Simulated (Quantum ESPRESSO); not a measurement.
# BaO (Fm-3m): potentials for phonons, part 2 of 3

Wanted: the same phonon run on BaO (Fm-3m) at several levels.

Quantum ESPRESSO 7.5; DFT LDA, scalar-relativistic, plane waves, PseudoDojo norm-conserving pseudopotentials.

So far. Step 2 (A first look): A gap of 1.8 eV opens on this mesh, so the crystal is taken as an insulator; the start stands at -2.1 GPa. Step 4 (Ground state): The cell stands at -0.009 GPa, close enough for phonons. The relaxed cell has a = 5.452 Å (conventional setting).

The database entry behind the starting cell differs from later determinations by our own check (about 0.7 % short), so it need not match the best structure at ambient conditions.

## 5. Linear response at Γ

At q = 0 one unit cell holds all displacements; symmetry groups them into irreducible representations that are solved one by one. The response to a field gives ε∞ and the Born charges, which polar modes need.

ph.in reads:

```
phonons
&inputph
   prefix = 'x'
   outdir = './tmp'
   fildyn = 'g.dyn'
   tr2_ph = 1.0d-18
   epsil = .true.
/
0.000000000000 0.000000000000 0.000000000000
```

Run with:

```sh
$ OMP_NUM_THREADS=1 mpirun -n 4 ph.x -nk 4 -in ph.in > ph.out
```

The program printed:

```text
[banners, grids, parts of the stress and lines that vanish by symmetry left out]
[banner, memory and clock lines left out]
Program PHONON v.7.5

     ./tmp/x.save/

     IMPORTANT: XC functional enforced from input :
     Exchange-correlation= PW
                           (   1   4   0   0   0   0   0)
     Any further DFT definition will be discarded
     Please, verify this is what you really want

     G-vector sticks info

     Reading collected, re-writing distributed wavefunctions in ./tmp/

     Number and degeneracy of irreps per q-point
       N         xq(1)         xq(2)         xq(3)   N irreps
       1   0.000000000   0.000000000   0.000000000       2
        3   3

     Calculation of q =    0.0000000   0.0000000   0.0000000

     phonons

     bravais-lattice index     =            2
     lattice parameter (alat)  =      10.3026  a.u.
     unit-cell volume          =     273.3910 (a.u.)^3
     number of atoms/cell      =            2
     number of atomic types    =            2
     kinetic-energy cut-off    =      84.0000  Ry
     charge density cut-off    =     336.0000  Ry
     convergence threshold     =      1.0E-18
     beta                      =       0.7000
     number of iterations used =            4
     Exchange-correlation= PW
                           (   1   4   0   0   0   0   0)

     celldm(1)=   10.30263  celldm(2)=    0.00000  celldm(3)=    0.00000
     celldm(4)=    0.00000  celldm(5)=    0.00000  celldm(6)=    0.00000

     crystal axes: (cart. coord. in units of alat)
               a(1) = ( -0.5000  0.0000  0.5000 )
               a(2) = (  0.0000  0.5000  0.5000 )
               a(3) = ( -0.5000  0.5000  0.0000 )

     reciprocal axes: (cart. coord. in units 2 pi/alat)
               b(1) = ( -1.0000 -1.0000  1.0000 )
               b(2) = (  1.0000  1.0000  1.0000 )
               b(3) = ( -1.0000  1.0000 -1.0000 )

     Atoms inside the unit cell:

     Cartesian axes

     site n.  atom      mass           positions (alat units)
        1  Ba    137.3270   tau(    1) = (    0.00000    0.00000    0.00000  )
        2  O      15.9990   tau(    2) = (   -0.50000    0.50000    0.50000  )

     Computing dynamical matrix for
                    q = (   0.0000000   0.0000000   0.0000000 )

     49 Sym.Ops. (with q -> -q+G )

     G cutoff =  903.3908  (  28475 G-vectors)     FFT grid: ( 45, 45, 45)
     number of k points=    72
                       cart. coord. in units 2pi/alat
        k(    1) = (   0.0000000   0.0000000   0.0000000), wk =   0.0011574
        k(    2) = (  -0.0833333   0.0833333  -0.0833333), wk =   0.0092593
        k(    3) = (  -0.1666667   0.1666667  -0.1666667), wk =   0.0092593
        [... further k-points left out ...]

     PseudoPot. # 1 for Ba read from file:
     ./pseudo/Ba.upf
     Pseudo is Norm-conserving + core correction, Zval = 10.0
     Using radial grid of 1912 points,  6 beta functions with:
                l(1) =   0
                l(2) =   0
                l(3) =   1
                l(4) =   1
                l(5) =   2
                l(6) =   2

     PseudoPot. # 2 for O  read from file:
     ./pseudo/O.upf
     Pseudo is Norm-conserving + core correction, Zval =  6.0
     Using radial grid of  926 points,  5 beta functions with:
                l(1) =   0
                l(2) =   0
                l(3) =   1
                l(4) =   1
                l(5) =   2

     Mode symmetry, O_h (m-3m)  point group:

     Electric field:
     Dielectric constant
     Born effective charges as d Force / d E

     Atomic displacements:
     There are    2 irreducible representations

     Representation     1      3 modes -  To be done

     Representation     2      3 modes -  To be done

     Alpha used in Ewald sum =   2.8000

     Electric Fields Calculation

      iter #   1   av.it.:   6.9
      thresh= 1.000E-02 alpha_mix =  0.700 |ddv_scf|^2 =  3.062E-08

      iter #   2   av.it.:  13.2
      thresh= 1.750E-05 alpha_mix =  0.700 |ddv_scf|^2 =  1.982E-09

      iter #   3   av.it.:  13.1
      thresh= 4.452E-06 alpha_mix =  0.700 |ddv_scf|^2 =  2.875E-11

      iter #   4   av.it.:  13.2
      thresh= 5.362E-07 alpha_mix =  0.700 |ddv_scf|^2 =  1.144E-12

      iter #   5   av.it.:  12.6
      thresh= 1.070E-07 alpha_mix =  0.700 |ddv_scf|^2 =  3.245E-14

      iter #   6   av.it.:  12.9
      thresh= 1.801E-08 alpha_mix =  0.700 |ddv_scf|^2 =  1.090E-16

      iter #   7   av.it.:  13.3
      thresh= 1.044E-09 alpha_mix =  0.700 |ddv_scf|^2 =  5.475E-18

      iter #   8   av.it.:  13.4
      thresh= 2.340E-10 alpha_mix =  0.700 |ddv_scf|^2 =  6.596E-21

     End of electric fields calculation

          Dielectric constant in cartesian axis

          (       4.328509093      -0.000000000      -0.000000000 )
          (      -0.000000000       4.328509093       0.000000000 )
          (      -0.000000000       0.000000000       4.328509093 )

          Effective charges (d Force / dE) in cartesian axis without acoustic sum rule applied (asr)

           atom    1  Ba    Mean Z*:        2.79628
      Ex  (        2.79628        0.00000        0.00000 )
      Ey  (        0.00000        2.79628       -0.00000 )
      Ez  (       -0.00000       -0.00000        2.79628 )
           atom    2  O     Mean Z*:       -2.79645
      Ex  (       -2.79645       -0.00000       -0.00000 )
      Ey  (       -0.00000       -2.79645        0.00000 )
      Ez  (       -0.00000        0.00000       -2.79645 )

          Effective charges Sum: Mean:       -0.00016
             -0.00016        0.00000       -0.00000
              0.00000       -0.00016       -0.00000
             -0.00000       -0.00000       -0.00016

          Effective charges (d Force / dE) in cartesian axis with asr applied:
           atom    1  Ba    Mean Z*:        2.79637
      E*x (        2.79637        0.00000        0.00000 )
      E*y (        0.00000        2.79637       -0.00000 )
      E*z (        0.00000       -0.00000        2.79637 )
           atom    2  O     Mean Z*:       -2.79637
      E*x (       -2.79637       -0.00000       -0.00000 )
      E*y (       -0.00000       -2.79637        0.00000 )
      E*z (       -0.00000        0.00000       -2.79637 )

     Representation #   1 modes #   1   2   3

     Self-consistent Calculation

      iter #   1   av.it.:   7.3
      thresh= 1.000E-02 alpha_mix =  0.700 |ddv_scf|^2 =  4.651E-07

      iter #   2   av.it.:  13.7
      thresh= 6.820E-05 alpha_mix =  0.700 |ddv_scf|^2 =  1.697E-08

      iter #   3   av.it.:  13.7
      thresh= 1.303E-05 alpha_mix =  0.700 |ddv_scf|^2 =  2.267E-10

      iter #   4   av.it.:  13.7
      thresh= 1.506E-06 alpha_mix =  0.700 |ddv_scf|^2 =  5.177E-12

      iter #   5   av.it.:  13.6
      thresh= 2.275E-07 alpha_mix =  0.700 |ddv_scf|^2 =  6.521E-14

      iter #   6   av.it.:  13.2
      thresh= 2.554E-08 alpha_mix =  0.700 |ddv_scf|^2 =  1.860E-16

[...]
End of self-consistent calculation

     Convergence has been achieved

     Representation #   2 modes #   4   5   6

     Self-consistent Calculation

[...]
iter #   2   av.it.:  13.5
      thresh= 4.100E-05 alpha_mix =  0.700 |ddv_scf|^2 =  1.326E-08

      iter #   3   av.it.:  13.3
      thresh= 1.151E-05 alpha_mix =  0.700 |ddv_scf|^2 =  1.601E-10

      iter #   4   av.it.:  13.3
      thresh= 1.265E-06 alpha_mix =  0.700 |ddv_scf|^2 =  1.557E-13

      iter #   5   av.it.:  13.1
      thresh= 3.946E-08 alpha_mix =  0.700 |ddv_scf|^2 =  5.494E-15

      iter #   6   av.it.:  13.7
      thresh= 7.412E-09 alpha_mix =  0.700 |ddv_scf|^2 =  7.301E-17

      iter #   7   av.it.:  13.6
      thresh= 8.544E-10 alpha_mix =  0.700 |ddv_scf|^2 =  2.109E-18

      iter #   8   av.it.:  13.3
      thresh= 1.452E-10 alpha_mix =  0.700 |ddv_scf|^2 =  1.812E-20

     End of self-consistent calculation

     Convergence has been achieved

     Number of q in the star =    1
     List of q in the star:
          1   0.000000000   0.000000000   0.000000000

          Dielectric constant in cartesian axis

          (       4.328509093      -0.000000000      -0.000000000 )
          (      -0.000000000       4.328509093       0.000000000 )
          (      -0.000000000       0.000000000       4.328509093 )

          Effective charges (d Force / dE) in cartesian axis without acoustic sum rule applied (asr)

           atom    1  Ba    Mean Z*:        2.79628
      Ex  (        2.79628        0.00000        0.00000 )
      Ey  (        0.00000        2.79628       -0.00000 )
      Ez  (       -0.00000       -0.00000        2.79628 )
           atom    2  O     Mean Z*:       -2.79645
      Ex  (       -2.79645       -0.00000       -0.00000 )
      Ey  (       -0.00000       -2.79645        0.00000 )
      Ez  (       -0.00000        0.00000       -2.79645 )

          Effective charges Sum: Mean:       -0.00016
             -0.00016        0.00000       -0.00000
              0.00000       -0.00016       -0.00000
             -0.00000       -0.00000       -0.00016

          Effective charges (d Force / dE) in cartesian axis with asr applied:
           atom    1  Ba    Mean Z*:        2.79637
      E*x (        2.79637        0.00000        0.00000 )
      E*y (        0.00000        2.79637       -0.00000 )
      E*z (        0.00000       -0.00000        2.79637 )
           atom    2  O     Mean Z*:       -2.79637
      E*x (       -2.79637       -0.00000       -0.00000 )
      E*y (       -0.00000       -2.79637        0.00000 )
      E*z (       -0.00000        0.00000       -2.79637 )

     Diagonalizing the dynamical matrix

     q = (    0.000000000   0.000000000   0.000000000 )

 **************************************************************************
     freq (    1) =       0.029381 [THz] =       0.980050 [cm-1]
     freq (    2) =       0.029381 [THz] =       0.980050 [cm-1]
     freq (    3) =       0.029381 [THz] =       0.980050 [cm-1]
     freq (    4) =       2.936078 [THz] =      97.937007 [cm-1]
     freq (    5) =       2.936078 [THz] =      97.937007 [cm-1]
     freq (    6) =       2.936078 [THz] =      97.937007 [cm-1]
 **************************************************************************

     Mode symmetry, O_h (m-3m)  point group:

     freq (   1-   3) =          1.0  [cm-1]   --> T_1u G_15  G_4- I
     freq (   4-   6) =         97.9  [cm-1]   --> T_1u G_15  G_4- I
```

Run time: 5.4 min. Hardware: 4 MPI ranks of Arm Neoverse V1, shared host; 22 min of CPU time.

This step gave:

```yaml
miss_of_the_charge_sum_rule: 1.70e-4 e
largest_acoustic_frequency_at_the_zone_centre_before_the_sum_rule: 0.98 cm⁻¹
highest_optical_zone_centre_mode_no_lo_to_term: 97.94 cm⁻¹
lowest_optical_zone_centre_mode: 97.94 cm⁻¹
mean_high_frequency_dielectric_constant: 4.329
largest_born_charge_in_size_third_of_the_trace: 2.796 e
```

Born charge (rows field, columns displacement), before the sum rule (e), principal values of the symmetric part by kind of site:

```
atom  atoms with these values    low  middle   high   mean
 Ba1                        1   2.80    2.80   2.80   2.80
  O2                        1  -2.80   -2.80  -2.80  -2.80
```

In full for O2:

```
-2.80  0.00  0.00
 0.00 -2.80  0.00
 0.00  0.00 -2.80
```

High-frequency dielectric tensor:

```
4.33 0.00 0.00
0.00 4.33 0.00
0.00 0.00 4.33
```

The acoustic modes at Γ come out as far as 1.0 cm⁻¹ from zero, where they should vanish, a small numerical error; the Born charges miss their sum rule by 1.7e-4 e, which is good.

## 6. Zone-centre analysis

A rigid shift of the crystal must cost nothing, but grids and finite bases break this; the acoustic sum rule is imposed before the matrix is diagonalised again. With Born charges the intensities follow, and the static dielectric tensor.

dynmat.in reads:

```
&input
   fildyn = 'g.dyn'
   asr = 'simple'
   fileig = 'dynmat.eig'
   lperm = .true.
/
```

Run with:

```sh
$ dynmat.x -in dynmat.in > dynmat.out
```

The program printed:

```text
[banner, memory and clock lines left out]
Program DYNMAT v.7.5

     Reading Dynamical Matrix from file g.dyn
     ...Force constants read
     ...epsilon and Z* read
     A direction for q was not specified:TO-LO splitting will be absent

     Polarizability (A^3 units)
     multiply by 0.474045 for Clausius-Mossotti correction
        10.730685   -0.000000   -0.000000
        -0.000000   10.730685    0.000000
        -0.000000    0.000000   10.730685

     IR activities are in (D/A)^2/amu units

# mode   [cm-1]    [THz]      IR
    1      0.00    0.0000    0.0000
    2      0.00    0.0000    0.0000
    3      0.00    0.0000    0.0000
    4     97.89    2.9348   12.5899
    5     97.89    2.9348   12.5899
    6     97.89    2.9348   12.5899

Electronic dielectric permittivity tensor (relative, adimensional)
         4.328509   -0.000000   -0.000000
        -0.000000    4.328509    0.000000
        -0.000000    0.000000    4.328509

 ... with zone-center polar mode contributions
        73.490664    0.000000   -0.000000
         0.000000   73.490664    0.000000
        -0.000000    0.000000   73.490664
```

Wall time 0.45 s (1 thread).

Numbers from this step:

```
highest optical zone-centre mode (no LO-TO term) : 97.89 cm⁻¹
lowest optical zone-centre mode                  : 97.89 cm⁻¹
mean static dielectric constant                  : 73.49
```

Unit eigenvectors of the mass-weighted matrix after the sum rule; no LO-TO term. Modes at Γ, with each element's share of the kinetic energy:

| mode | frequency (cm⁻¹) | symmetry | Ba % | O % |
| --- | --- | --- | --- | --- |
| 1 | 0.0 | acoustic | 90 | 10 |
| 2 | 0.0 | acoustic | 90 | 10 |
| 3 | 0.0 | acoustic | 90 | 10 |
| 4 | 97.9 | T1u | 10 | 90 |
| 5 | 97.9 | T1u | 10 | 90 |
| 6 | 97.9 | T1u | 10 | 90 |

Displacements in mode 6 (97.9 cm⁻¹), the largest set to 1:
```
Ba1  0.00  0.00 -0.12
O2   0.00  0.00  1.00
```

Degenerate modes summed, no LO-TO term. Infrared lines, with heights relative to the strongest:

```csv
position (cm⁻¹),lines merged,label,"IR intensity, relative"
98,3,T1u,100
```

Static dielectric tensor (ions relaxed, fixed cell):

```
73.49  0.00  0.00
 0.00 73.49  0.00
 0.00  0.00 73.49
```

The rule moves no optical mode by more than 0.1 cm⁻¹.

## 7. Modes along a direction of q (1 0 0)

A longitudinal polar mode sets up a macroscopic field that stiffens it; the term hangs on the direction from which q goes to zero.

dynmat.in reads:

```
&input
   fildyn = 'g.dyn'
   asr = 'simple'
   fileig = 'dynmat.eig'
   q(1) = 1.0
   q(2) = 0.0
   q(3) = 0.0
/
```

Run with:

```sh
$ dynmat.x -in dynmat.in > dynmat.out
```

The program printed:

```text
[banner, memory and clock lines left out]
Program DYNMAT v.7.5

     Reading Dynamical Matrix from file g.dyn
     ...Force constants read
     ...epsilon and Z* read

     Polarizability (A^3 units)
     multiply by 0.474045 for Clausius-Mossotti correction
        10.730685   -0.000000   -0.000000
        -0.000000   10.730685    0.000000
        -0.000000    0.000000   10.730685

     IR activities are in (D/A)^2/amu units

# mode   [cm-1]    [THz]      IR
    1      0.00    0.0000    0.0000
    2      0.00    0.0000    0.0000
    3      0.00    0.0000    0.0000
    4     97.89    2.9348   12.5899
    5     97.89    2.9348   12.5899
    6    403.37   12.0928   12.5899
```

The job ended after 0.45 s (1 thread).

Read from the output:

```yaml
highest_mode_moved_by_the_lo_to_term: 403.4 cm⁻¹
```

Zone-centre frequencies as printed; negative means imaginary. Modes:

| mode | frequency (cm⁻¹) |
| --- | --- |
| 1 | 0 |
| 2 | 0 |
| 3 | 0 |
| 4 | 97.89 |
| 5 | 97.89 |
| 6 | 403.4 |

The field moves one mode, from 98 to 403 cm⁻¹; the others stay.

## 8. Relaxing the cell and atoms, LDA, JTH PAW

Each level has its own equilibrium cell, and frequencies belong to that cell.

The potential files change with the level, under the same file names as before.

This step: DFT LDA, scalar-relativistic, plane waves, JTH PAW pseudopotentials (Quantum ESPRESSO 7.5).

relax.in reads:

```
&control
   calculation = 'vc-relax'
   prefix = 'x'
   outdir = './tmp'
   pseudo_dir = './pseudo'
   tprnfor = .true.
   tstress = .true.
   forc_conv_thr = 2.0d-05
   etot_conv_thr = 1.0d-07
   nstep = 40
/
&system
   ibrav = 2
   celldm(1) = 10.30262892
   nat = 2
   ntyp = 2
   ecutwfc = 50.0
   ecutrho = 250.0
   occupations = 'fixed'
   nbnd = 10
/
&electrons
   conv_thr = 1.0d-11
   mixing_beta = 0.7
   electron_maxstep = 100
/
&ions
/
&cell
   press_conv_thr = 0.2
/
ATOMIC_SPECIES
 Ba    137.3270  Ba.upf
 O      15.9990  O.upf
ATOMIC_POSITIONS crystal
 Ba     0.000000000   0.000000000   0.000000000
 O      0.500000000   0.500000000   0.500000000
K_POINTS automatic
 10 10 10 0 0 0
```

Run with:

```sh
$ OMP_NUM_THREADS=1 mpirun -n 4 pw.x -nk 4 -in relax.in > relax.out
```

The program printed:

```text
[banners, grids, parts of the stress and lines that vanish by symmetry left out]
[banner, memory and clock lines left out]
Program PWSCF v.7.5

[...]
kinetic-energy cutoff     =      50.0000  Ry
     charge density cutoff     =     250.0000  Ry
     scf convergence threshold =      1.0E-11
[...]
energy convergence thresh.=      1.0E-07
     force convergence thresh. =      2.0E-05
     press convergence thresh. =      2.0E-01
     Exchange-correlation= SLA PW NOGX NOGC
                           (   1   4   0   0   0   0   0)
[...]
48 Sym. Ops., with inversion, found
[...]
number of k points=    47
[...]
End of self-consistent calculation
[...]
highest occupied, lowest unoccupied level (ev):     8.9943   10.6715
!    total energy              =    -464.54946867 Ry
[...]
convergence has been achieved in  15 iterations
[...]
kinetic-energy cutoff     =      50.0000  Ry
     charge density cutoff     =     250.0000  Ry
     scf convergence threshold =      1.0E-13
[...]
press convergence thresh. =      2.0E-01
     Exchange-correlation= SLA PW NOGX NOGC
                           (   1   4   0   0   0   0   0)
[...]
48 Sym. Ops., with inversion, found
[...]
number of k points=    47
[...]
End of self-consistent calculation
[...]
highest occupied, lowest unoccupied level (ev):     8.8844   10.5919
!    total energy              =    -464.54954070 Ry
[...]
convergence has been achieved in  16 iterations
[...]
atom    1 type  1   force =    -0.00000000   -0.00000000    0.00000000
     atom    2 type  2   force =     0.00000000    0.00000000   -0.00000000
     Total force =     0.000000     Total SCF correction =     0.000000
[...]
total   stress  (Ry/bohr**3)                   (kbar)     P=       -0.06
[...]
XML data file, charge density, pseudopotentials, collected wavefunctions
```

Run time: 30 s. Hardware: 4 MPI ranks.

Relaxation path:

```csv
step,energy less that of the first step (eV),largest force (eV/Å),pressure (GPa),volume (Å³)
1,0.0000,0.0000,0.64,40.51
2,-0.0004,0.0000,0.35,40.64
3,-0.0006,0.0000,0.05,40.79
4,-0.0006,0.0000,0.00,40.81
5,-0.0006,0.0000,0.00,40.81
6,-0.0010,0.0000,-0.01,40.81
```

| conventional cell, symmetrised | before | after | change |
| --- | --- | --- | --- |
| a (Å) | 5.452 | 5.465 | +0.2 % |
| b (Å) | 5.452 | 5.465 | +0.2 % |
| c (Å) | 5.452 | 5.465 | +0.2 % |
| volume (Å³/atom) | 20.26 | 20.41 | +0.7 % |

Final coordinates:

```
CELL_PARAMETERS angstrom
-2.73269 0.00000 2.73269
0.00000 2.73269 2.73269
-2.73269 2.73269 0.00000
ATOMIC_POSITIONS crystal
Ba 0.00000 0.00000 0.00000
O 0.50000 0.50000 0.50000
```

Read from the output:

- volume per atom: 20.41 Å³
- pressure: -0.006000 GPa
- gap on the k-mesh: 1.708 eV

The volume changes by +0.7 % from the cell with which this run began.

## 9. Ground state, LDA, JTH PAW

scf.in reads:

```
&control
   calculation = 'scf'
   prefix = 'x'
   outdir = './tmp'
   pseudo_dir = './pseudo'
   tprnfor = .true.
   tstress = .true.
/
&system
   ibrav = 2
   celldm(1) = 10.32805292
   nat = 2
   ntyp = 2
   ecutwfc = 50.0
   ecutrho = 250.0
   occupations = 'fixed'
   nbnd = 10
/
&electrons
   conv_thr = 1.0d-12
   mixing_beta = 0.7
   electron_maxstep = 100
/
ATOMIC_SPECIES
 Ba    137.3270  Ba.upf
 O      15.9990  O.upf
ATOMIC_POSITIONS crystal
 Ba     0.000000000   0.000000000   0.000000000
 O      0.500000000   0.500000000   0.500000000
K_POINTS automatic
 12 12 12 0 0 0
```

Run with:

```sh
$ OMP_NUM_THREADS=1 mpirun -n 4 pw.x -nk 4 -in scf.in > scf.out
```

The program printed:

```text
[banners, grids, parts of the stress and lines that vanish by symmetry left out]
[banner, memory and clock lines left out]
Program PWSCF v.7.5

[...]
kinetic-energy cutoff     =      50.0000  Ry
     charge density cutoff     =     250.0000  Ry
     scf convergence threshold =      1.0E-12
[...]
Exchange-correlation= SLA PW NOGX NOGC
                           (   1   4   0   0   0   0   0)
[...]
48 Sym. Ops., with inversion, found
[...]
number of k points=    72
[...]
End of self-consistent calculation
[...]
highest occupied, lowest unoccupied level (ev):     8.8844   10.5919
!    total energy              =    -464.54954028 Ry
[...]
convergence has been achieved in  15 iterations
[...]
atom    1 type  1   force =     0.00000000    0.00000000    0.00000000
     atom    2 type  2   force =     0.00000000    0.00000000    0.00000000
     Total force =     0.000000     Total SCF correction =     0.000000
[...]
total   stress  (Ry/bohr**3)                   (kbar)     P=       -0.06
[...]
XML data file, charge density, pseudopotentials, collected wavefunctions
```

It took 11 s on 4 MPI ranks; 42 s of CPU time.

(Part 2 of 3 ends here.)

[Host names and launcher messages were left out of these logs when they were recorded.]

[Logs are printed without paths, hosts, clocks, repeated set-up lines and the standing remarks that a program may print on its own settings, such as how far it seeks lower states.]

[Hosts, paths, dates, database ids (printed as entryN), source tags and the programs' standing remarks are cut or masked in the printed files.]
